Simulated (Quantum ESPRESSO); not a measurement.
## Bilayer T-ZrS2: surface electronic structure

Aim: the bands that angle-resolved photoemission would see on bilayer T-ZrS2, and the vacuum level.

Calculated with Quantum ESPRESSO 7.5; DFT, PBEsol, plane waves, ultrasoft GBRV pseudopotentials, scalar-relativistic, in the first sound run; inputs show where later runs differ.

**1. Starting point**

The cell holds 6 atoms: 4 S and 2 Zr. Its edges and angles: a = 3.630 Å, b = 3.630 Å, c = 23.766 Å, α = 90.0°, β = 90.0°, γ = 120.0°. It derives from ZrS2. How the cell was made: sheets cut from a layered crystal; 2 sheets. Regions: L1, 1 atom (1 S); L2, 1 atom (1 Zr); L3, 1 atom (1 S); rest, 3 atoms (2 S and 1 Zr). Vacuum lies along c.

**2. Relaxing the atoms**

The cut or typed positions aren't at rest, and spectra shift with geometry, so the relaxation comes first. A dispersion term is on, which sets the spacing of the sheets.

The input, relax.in:

```
&control
  calculation = 'relax'
  prefix = 'pes'
  outdir = './tmp'
  pseudo_dir = './pp'
  tprnfor = .true.
  nstep = 45
  forc_conv_thr = 0.00117
/
&system
  ibrav = 0
  nat = 6
  ntyp = 2
  ecutwfc = 40.0
  ecutrho = 200.0
  occupations = 'smearing'
  nbnd = 32
  smearing = 'fd'
  degauss = 0.00147
  vdw_corr = 'dft-d3'
  dftd3_version = 4
/
&electrons
  conv_thr = 3.6e-08
  mixing_beta = 0.3
  electron_maxstep = 120
  mixing_mode = 'local-TF'
/
&ions
/
ATOMIC_SPECIES
S 32.0600 s_pbesol_v1.4.uspp.F.UPF
Zr 91.2240 zr_pbesol_v1.uspp.F.UPF
CELL_PARAMETERS angstrom
 3.629999041 0.000000000 0.000000000
 -1.814999520 3.143671385 0.000000000
 0.000000000 0.000000000 23.765640000
ATOMIC_POSITIONS crystal
S 0.333333333 0.666666667 0.684418345
Zr 0.000000000 0.000000000 0.623076845
S 0.666666667 0.333333333 0.561735346
S 0.333333333 0.666666667 0.438264654
Zr 0.000000000 0.000000000 0.376923155
S 0.666666667 0.333333333 0.315581655
K_POINTS automatic
6 6 1 0 0 0
```

Launch:

```bash
> OMP_NUM_THREADS=1 mpirun -n 4 pw.x -nk 4 -in relax.in > relax.out
```

The program printed:

```text
Program PWSCF v.7.5 starts

     This program is part of the open-source Quantum ESPRESSO suite
     for quantum simulation of materials; please cite
         "P. Giannozzi et al., J. Phys.:Condens. Matter 21 395502 (2009);
         "P. Giannozzi et al., J. Phys.:Condens. Matter 29 465901 (2017);
         "P. Giannozzi et al., J. Chem. Phys. 152 154105 (2020);
          URL
     in publications or presentations arising from this work. More details at

     Parallel version (MPI & OpenMP), running on       4 processor cores
     Number of MPI processes:                 4
     Threads/MPI process:                     1

     MPI processes distributed on     1 nodes
     510409 MiB available memory on the printing compute node when the environment starts

     Current dimensions of program PWSCF are:
     Max number of different atomic species (ntypx) = 10
     Max number of k-points (npk) =  40000
     Max angular momentum in pseudopotentials (lmaxx) =  4
     Message from routine setup:
     using ibrav=0 with symmetry is DISCOURAGED, use correct ibrav instead

     K-points division:     npool     =       4
     Subspace diagonalization in iterative solution of the eigenvalue problem:
     a serial algorithm will be used

     G-vector sticks info
     --------------------
     sticks:   dense  smooth     PW     G-vecs:    dense   smooth      PW
     Sum         649     511    151                87575    62575   10329

     Using Slab Decomposition

     bravais-lattice index     =            0
     lattice parameter (alat)  =       6.8597  a.u.
     unit-cell volume          =    1830.1630 (a.u.)^3
     number of atoms/cell      =            6
     number of atomic types    =            2
     number of electrons       =        48.00
     number of Kohn-Sham states=           32
     kinetic-energy cutoff     =      40.0000  Ry
     charge density cutoff     =     200.0000  Ry
     scf convergence threshold =      3.6E-08
     mixing beta               =       0.3000
     number of iterations used =            8  local-TF  mixing
     energy convergence thresh.=      1.0E-04
     force convergence thresh. =      1.2E-03
     Exchange-correlation= SLA  PW   PSX  PSC
                           (   1   4  10   8   0   0   0)
     nstep                     =           45

     celldm(1)=   6.859704  celldm(2)=   0.000000  celldm(3)=   0.000000
     celldm(4)=   0.000000  celldm(5)=   0.000000  celldm(6)=   0.000000

     crystal axes: (cart. coord. in units of alat)
               a(1) = (   1.000000   0.000000   0.000000 )
               a(2) = (  -0.500000   0.866025   0.000000 )
               a(3) = (   0.000000   0.000000   6.547010 )

     reciprocal axes: (cart. coord. in units 2 pi/alat)
               b(1) = (  1.000000  0.577350 -0.000000 )
               b(2) = (  0.000000  1.154701  0.000000 )
               b(3) = (  0.000000 -0.000000  0.152741 )

     PseudoPot. # 1 for S  read from file:
     ./pp/s_pbesol_v1.4.uspp.F.UPF
     Pseudo is Ultrasoft + core correction, Zval =  6.0
     Generated by new atomic code, or converted to UPF format
     Using radial grid of  907 points,  6 beta functions with:
                l(1) =   0
                l(2) =   0
                l(3) =   1
                l(4) =   1
                l(5) =   2
                l(6) =   2
     Q(r) pseudized with  8 coefficients,  rinner =    1.300   1.300   1.300
                                                       1.300   1.300

     PseudoPot. # 2 for Zr read from file:
     ./pp/zr_pbesol_v1.uspp.F.UPF
     Pseudo is Ultrasoft + core correction, Zval = 12.0
     Generated by new atomic code, or converted to UPF format
     Using radial grid of  887 points,  6 beta functions with:
                l(1) =   0
                l(2) =   0
                l(3) =   1
                l(4) =   1
                l(5) =   2
                l(6) =   2
     Q(r) pseudized with  6 coefficients,  rinner =    1.200   1.200   1.200
                                                       1.200   1.200

     atomic species   valence    mass     pseudopotential
     S                 6.00    32.06000     S ( 1.00)
     Zr               12.00    91.22400     Zr( 1.00)

     12 Sym. Ops., with inversion, found

   Cartesian axes

     site n.     atom                  positions (alat units)
         1        S      tau(   1) = (  -0.0000000   0.5773503   4.4808937  )
         2        Zr     tau(   2) = (   0.0000000   0.0000000   4.0792903  )
         3        S      tau(   3) = (   0.5000000   0.2886751   3.6776869  )
         4        S      tau(   4) = (  -0.0000000   0.5773503   2.8693231  )
         5        Zr     tau(   5) = (   0.0000000   0.0000000   2.4677197  )
         6        S      tau(   6) = (   0.5000000   0.2886751   2.0661162  )

     --------------------------------------------
     DFT-D3 Dispersion Correction (3-body terms):
     --------------------------------------------
       Reference C6 values for interpolation:

         atom   Coordination number   C6
         S          0.000           268.01
         S          0.995           261.99
         S          1.990           251.62
         Zr         0.000          3645.44
         Zr         1.935          1137.36
         Zr         3.911           917.38

       Values used:

         atom   Coordination number  R0_AB[au]  C6      C8
         S          3.169            3.128    251.62  12327.26
         Zr         9.531            3.836    917.38 152111.45
         S          3.245            3.128    251.62  12327.25
         S          3.245            3.128    251.62  12327.25
         Zr         9.531            3.836    917.38 152111.45
         S          3.169            3.128    251.62  12327.26

         Molecular C6 ( Ry / a.u.^6 ) =     15314.16

     number of k points=     7  Fermi-Dirac smearing, width (Ry)=  0.0015
                       cart. coord. in units 2pi/alat
        k(    1) = (   0.0000000   0.0000000   0.0000000), wk =   0.0555556
        k(    2) = (   0.0000000   0.1924501   0.0000000), wk =   0.3333333
        k(    3) = (   0.0000000   0.3849002   0.0000000), wk =   0.3333333
        k(    4) = (   0.0000000  -0.5773503   0.0000000), wk =   0.1666667
        k(    5) = (   0.1666667   0.2886751   0.0000000), wk =   0.3333333
        k(    6) = (   0.1666667   0.4811252   0.0000000), wk =   0.6666667
        k(    7) = (   0.3333333   0.5773503   0.0000000), wk =   0.1111111

     Dense  grid:    87575 G-vectors     FFT dimensions: (  32,  32, 216)

     Smooth grid:    62575 G-vectors     FFT dimensions: (  27,  27, 192)

[...]
Forces acting on atoms (cartesian axes, Ry/au):

[...]
atom    5 type  2   force =    -0.00000000   -0.00000000    0.00131411
     atom    6 type  1   force =     0.00000000    0.00000000   -0.00496112

     Total force =     0.013125     Total SCF correction =     0.000032
     Energy error            =      3.3E-04 Ry
     Gradient error          =      7.7E-03 Ry/Bohr

     number of scf cycles    =  10
     number of bfgs steps    =   9

     energy             old  =    -295.1066879089 Ry
     energy             new  =    -295.1070194706 Ry

     CASE: energy            _new < energy            _old

     new trust radius        =       0.0812658674 bohr
     new conv_thr            =       0.0000000012 Ry

ATOMIC_POSITIONS (crystal)
[...]
Zr              -0.0000000000       -0.0000000000        0.3816947724
S                0.6666666670        0.3333333330        0.3215164666

     XML data file
     NEW-OLD atomic charge density approx. for the potential

[...]
per-process dynamical memory:    84.2 Mb

     Self-consistent Calculation

[...]
End of self-consistent calculation

[...]
k = 0.0000-0.5774 0.0000 (  7850 PWs)   bands (ev):

[...]
k = 0.1667 0.4811 0.0000 (  7839 PWs)   bands (ev):

[...]
k = 0.3333 0.5774 0.0000 (  7821 PWs)   bands (ev):

[...]
the Fermi energy is     0.8629 ev

!    total energy              =    -295.10745387 Ry
[...]
smearing contrib. (-TS)   =      -0.00000000 Ry
     internal energy E=F+TS    =    -295.10745387 Ry

     The total energy is F=E-TS. E is the sum of the following terms:
     one-electron contribution =   -1736.41124225 Ry
     hartree contribution      =     872.94986658 Ry
     xc contribution           =     -68.85614560 Ry
     ewald contribution        =     637.32250607 Ry
     DFT-D3 Dispersion         =      -0.11243866 Ry

     convergence has been achieved in  12 iterations

[...]
Forces acting on atoms (cartesian axes, Ry/au):

     atom    1 type  1   force =     0.00000000    0.00000000    0.00571709
     atom    2 type  2   force =     0.00000000    0.00000000   -0.00077864
     atom    3 type  1   force =     0.00000000    0.00000000   -0.00738074
     atom    4 type  1   force =     0.00000000    0.00000000    0.00738074
     atom    5 type  2   force =    -0.00000000   -0.00000000    0.00077864
     atom    6 type  1   force =     0.00000000    0.00000000   -0.00571709

     Total force =     0.013249     Total SCF correction =     0.000132
     Energy error            =      4.3E-04 Ry
     Gradient error          =      7.4E-03 Ry/Bohr

     number of scf cycles    =  11
     number of bfgs steps    =  10

     energy             old  =    -295.1070194706 Ry
     energy             new  =    -295.1074538663 Ry

     CASE: energy            _new < energy            _old

     new trust radius        =       0.0949477898 bohr
     new conv_thr            =       0.0000000016 Ry

ATOMIC_POSITIONS (crystal)
S                0.3333333330        0.6666666670        0.6765435632
Zr              -0.0000000000       -0.0000000000        0.6162860837
S                0.6666666670        0.3333333330        0.5560140386
S                0.3333333330        0.6666666670        0.4439859614
Zr              -0.0000000000       -0.0000000000        0.3837139163
S                0.6666666670        0.3333333330        0.3234564368

     XML data file
     NEW-OLD atomic charge density approx. for the potential

[...]
per-process dynamical memory:    84.2 Mb

     Self-consistent Calculation

[...]
total energy              =    -295.10774585 Ry
     estimated scf accuracy    <       0.00000941 Ry

     iteration #  5     ecut=    40.00 Ry     beta= 0.30
     Davidson diagonalization with overlap
     ethr =  1.96E-08,  avg # of iterations =  1.3

     negative rho (up, down):  1.249E-01 0.000E+00

     total cpu time spent up to now is      202.2 secs

     total energy              =    -295.10774601 Ry
     estimated scf accuracy    <       0.00000123 Ry

     iteration #  6     ecut=    40.00 Ry     beta= 0.30
     Davidson diagonalization with overlap
     ethr =  2.55E-09,  avg # of iterations =  3.9

     negative rho (up, down):  1.249E-01 0.000E+00

     total cpu time spent up to now is      203.5 secs

     total energy              =    -295.10774649 Ry
     estimated scf accuracy    <       0.00000111 Ry

     iteration #  7     ecut=    40.00 Ry     beta= 0.30
     Davidson diagonalization with overlap
     ethr =  2.31E-09,  avg # of iterations =  1.0

     negative rho (up, down):  1.248E-01 0.000E+00

     total cpu time spent up to now is      204.7 secs

     total energy              =    -295.10774644 Ry
     estimated scf accuracy    <       0.00000093 Ry

     iteration #  8     ecut=    40.00 Ry     beta= 0.30
     Davidson diagonalization with overlap
     ethr =  1.93E-09,  avg # of iterations =  1.0

     negative rho (up, down):  1.248E-01 0.000E+00

     total cpu time spent up to now is      205.9 secs

     total energy              =    -295.10774638 Ry
     estimated scf accuracy    <       0.00000042 Ry

     iteration #  9     ecut=    40.00 Ry     beta= 0.30
     Davidson diagonalization with overlap
     ethr =  8.83E-10,  avg # of iterations =  2.4

     negative rho (up, down):  1.248E-01 0.000E+00

     total cpu time spent up to now is      207.2 secs

     total energy              =    -295.10774642 Ry
     estimated scf accuracy    <       0.00000002 Ry

     iteration # 10     ecut=    40.00 Ry     beta= 0.30
     Davidson diagonalization with overlap
     ethr =  3.15E-11,  avg # of iterations =  4.0

     negative rho (up, down):  1.248E-01 0.000E+00

     total cpu time spent up to now is      208.6 secs

     total energy              =    -295.10774644 Ry
     estimated scf accuracy    <          6.0E-09 Ry

     iteration # 11     ecut=    40.00 Ry     beta= 0.30
     Davidson diagonalization with overlap
     ethr =  1.25E-11,  avg # of iterations =  2.7

     negative rho (up, down):  1.248E-01 0.000E+00

     total cpu time spent up to now is      209.9 secs

     total energy              =    -295.10774643 Ry
     estimated scf accuracy    <       0.00000001 Ry

     iteration # 12     ecut=    40.00 Ry     beta= 0.30
     Davidson diagonalization with overlap
     ethr =  1.25E-11,  avg # of iterations =  2.1

     negative rho (up, down):  1.248E-01 0.000E+00

     total cpu time spent up to now is      210.8 secs

     End of self-consistent calculation

          k = 0.0000 0.0000 0.0000 (  7735 PWs)   bands (ev):

[...]
k = 0.0000 0.1925 0.0000 (  7788 PWs)   bands (ev):

[...]
k = 0.0000 0.3849 0.0000 (  7822 PWs)   bands (ev):

[...]
k = 0.0000-0.5774 0.0000 (  7850 PWs)   bands (ev):

[...]
k = 0.1667 0.2887 0.0000 (  7823 PWs)   bands (ev):

[...]
-2.6296  -2.2057  -1.9234  -1.6046  -1.3388  -1.2750  -0.2603  -0.1778
     2.2820   2.4142   2.5989   2.7891   3.8508   3.9536   4.9234   5.0719

          k = 0.1667 0.4811 0.0000 (  7839 PWs)   bands (ev):

   -48.3478 -48.3478 -26.5902 -26.5900 -26.4363 -26.4361 -26.4278 -26.4276
   -11.3389 -11.2094 -10.9866 -10.8992  -3.8148  -3.7238  -3.2014  -2.8912
    -2.2351  -2.1021  -1.9592  -1.7698  -1.6089  -1.4738  -0.9658  -0.6952
     2.0721   2.2230   3.3107   3.4772   3.8889   3.9098   5.2953   5.4207

          k = 0.3333 0.5774 0.0000 (  7821 PWs)   bands (ev):

   -48.3449 -48.3449 -26.5346 -26.5346 -26.5343 -26.5343 -26.4238 -26.4234
   -11.0733 -11.0733 -10.9876 -10.9876  -3.3233  -3.3233  -3.1721  -3.0664
    -3.0664  -2.8040  -1.6792  -
```

Run time: 4.1 min. Hardware: 4 MPI ranks of Intel Xeon Platinum 8559C (Emerald Rapids), shared host.

Relaxation path:

| step | energy less that of the first step (eV) | largest force (eV/Å) |
| --- | --- | --- |
| 1 | 0.0000 | 0.1662 |
| 2 | -0.0013 | 0.1406 |
| 3 | -0.0025 | 0.1116 |
| 4 | -0.0037 | 0.0727 |
| 5 | -0.0049 | 0.0744 |
| 6 | -0.0056 | 0.1101 |
| 7 | -0.0066 | 0.1360 |
| 8 | -0.0083 | 0.1611 |
| 9 | -0.0113 | 0.1837 |
| 10 | -0.0158 | 0.1988 |
| 11 | -0.0217 | 0.1898 |
| 12 | -0.0257 | 0.1220 |
| 13 | -0.0273 | 0.0751 |
| 14 | -0.0282 | 0.0235 |

The atoms that moved most (Å):

| atom | dx | dy | dz | length |
| --- | --- | --- | --- | --- |
| S1 | 0.000 | 0.000 | -0.168 | 0.168 |
| S6 | 0.000 | 0.000 | 0.168 | 0.168 |
| Zr2 | 0.000 | 0.000 | -0.151 | 0.151 |
| Zr5 | 0.000 | 0.000 | 0.151 | 0.151 |
| S4 | 0.000 | 0.000 | 0.134 | 0.134 |
| S3 | 0.000 | 0.000 | -0.134 | 0.134 |

Final coordinates:

```xyz
6
Lattice="3.6300 0.0000 0.0000 -1.8150 3.1437 0.0000 0.0000 0.0000 23.7656" Properties=species:S:1:pos:R:3
S     0.0000    2.0958   16.0977
Zr    0.0000    0.0000   14.6571
S     1.8150    1.0479   13.2161
S     0.0000    2.0958   10.5495
Zr    0.0000    0.0000    9.1085
S     1.8150    1.0479    7.6679
```

A gap read on the k-mesh alone can miss the band edges.

Numbers from this step:

```
free energy       : -4015.1480 eV
Fermi energy      : 0.8405 eV
gap on the k-mesh : 0.9677 eV
```

The relaxation ends 4.7 meV an atom lower, with a largest force of 0.024 eV/Å.

(Continued in part 2 of 5.)

[Logs are printed without paths, hosts, clocks, repeated set-up lines and the standing remarks that a program may print on its own settings, such as how far it seeks lower states.]

[Hosts, paths, dates, database ids (printed as entryN), source tags and the programs' standing remarks are cut or masked in the printed files.]

[Maps of the electrostatic potential energy from the unnamed code leave out the sawtooth potential of an applied field or a dipole correction, so their vacuum need not be flat; work functions include it.]
